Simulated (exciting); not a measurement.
Consider ZnF2, space group P4_2/mnm.

```
Zn F
1.0
     4.70480    0.00000    0.00000
     0.00000    4.70480    0.00000
     0.00000    0.00000    3.13380
Zn F
2 4
Direct
  0.50000 0.50000 0.50000
  0.00000 0.00000 0.00000
  0.80240 0.19760 0.50000
  0.69760 0.69760 0.00000
  0.19760 0.80240 0.50000
  0.30240 0.30240 0.00000
```

Absorber: atom 3, with nearest neighbours 1 Zn at 2.01 Å and 2 Zn at 2.05 Å (site symmetry m2m). Method: exciting, all-electron LAPW+lo, PBEsol, exchange and screened direct term (singlet BSE), 3×3×5 shifted k points, 25 conduction bands, |G+q| up to 3 bohr⁻¹, full RPA screening with nempty = 51, Lorentzian half width 0.45 eV.

Q: Predict the F K near-edge structure at this level.

Bound core exciton? Undecided on this mesh: the first bright state (over 5 % of the brightest) lies at -0.41 eV from the Kohn–Sham onset and at -0.89 eV from the lowest bare transition of its own mesh; weaker or dark states reach down to -1.03 eV. Maxima (height): 0.9 eV (1.00), 4.4 eV (0.68), 5.5 eV (0.65), 7.6 eV (0.61), 17.1 eV (0.16), 19.0 eV (0.18) and 21.9 eV (0.19).

Energy from the Kohn–Sham onset, core level to the lowest empty state found on the meshes used; Im ε in relative units:

| E (eV) | Im ε |
| --- | --- |
| -4.0 | 0.02 |
| -3.5 | 0.03 |
| -3.0 | 0.03 |
| -2.5 | 0.05 |
| -2.0 | 0.06 |
| -1.5 | 0.09 |
| -1.0 | 0.16 |
| -0.5 | 0.33 |
| 0.0 | 0.63 |
| 0.5 | 0.84 |
| 1.0 | 0.98 |
| 1.5 | 0.74 |
| 2.0 | 0.63 |
| 2.5 | 0.52 |
| 3.0 | 0.45 |
| 3.5 | 0.44 |
| 4.0 | 0.50 |
| 4.5 | 0.68 |
| 5.0 | 0.60 |
| 5.5 | 0.64 |
| 6.0 | 0.61 |
| 6.5 | 0.52 |
| 7.0 | 0.55 |
| 7.5 | 0.61 |
| 8.0 | 0.54 |
| 8.5 | 0.41 |
| 9.0 | 0.32 |
| 9.5 | 0.27 |
| 10.0 | 0.23 |
| 10.5 | 0.20 |
| 11.0 | 0.16 |
| 11.5 | 0.13 |
| 12.0 | 0.11 |
| 12.5 | 0.09 |
| 13.0 | 0.10 |
| 13.5 | 0.11 |
| 14.0 | 0.10 |
| 14.5 | 0.10 |
| 15.0 | 0.12 |
| 15.5 | 0.11 |
| 16.0 | 0.12 |
| 16.5 | 0.14 |
| 17.0 | 0.16 |
| 17.5 | 0.15 |
| 18.0 | 0.14 |
| 18.5 | 0.16 |
| 19.0 | 0.18 |
| 19.5 | 0.15 |
| 20.0 | 0.15 |
| 20.5 | 0.16 |
| 21.0 | 0.16 |
| 21.5 | 0.18 |
| 22.0 | 0.18 |
| 22.5 | 0.15 |

Binding energies aren't converged on 45 k points, and fine structure above the first lines is partly noise of the mesh. The kernel cutoff is low for a compact core orbital, so the effect of exchange is a lower bound. The zero comes from the unshifted 3×3×5 ground-state mesh; it is exact only where the band minimum lies on that mesh. The structure is a published determination, not relaxed.

Measured cost of this study's runs, whether or not they are used above (exciting, PBEsol, LAPW, ZnF2, 6 atoms, k-mesh 3×3×5), all on 2 MPI ranks of Arm Neoverse V1, shared host:

| run | empty bands | runs | wall time |
| --- | --- | --- | --- |
| SCF | – | 2 | 1.9 min each |
| core-level BSE | 25 | 1 | 20 min |

Each time is that of one step. Some steps read the files of earlier runs, which need not all be listed here.

[Banner, clock and machine lines of the logs are left out without a mark of their own.]

[Logs are printed without paths, hosts, clocks, repeated set-up lines and the standing remarks that a program may print on its own settings, such as how far it seeks lower states.]

[Hosts, paths, dates, database ids (printed as entryN), source tags and the programs' standing remarks are cut or masked in the printed files.]
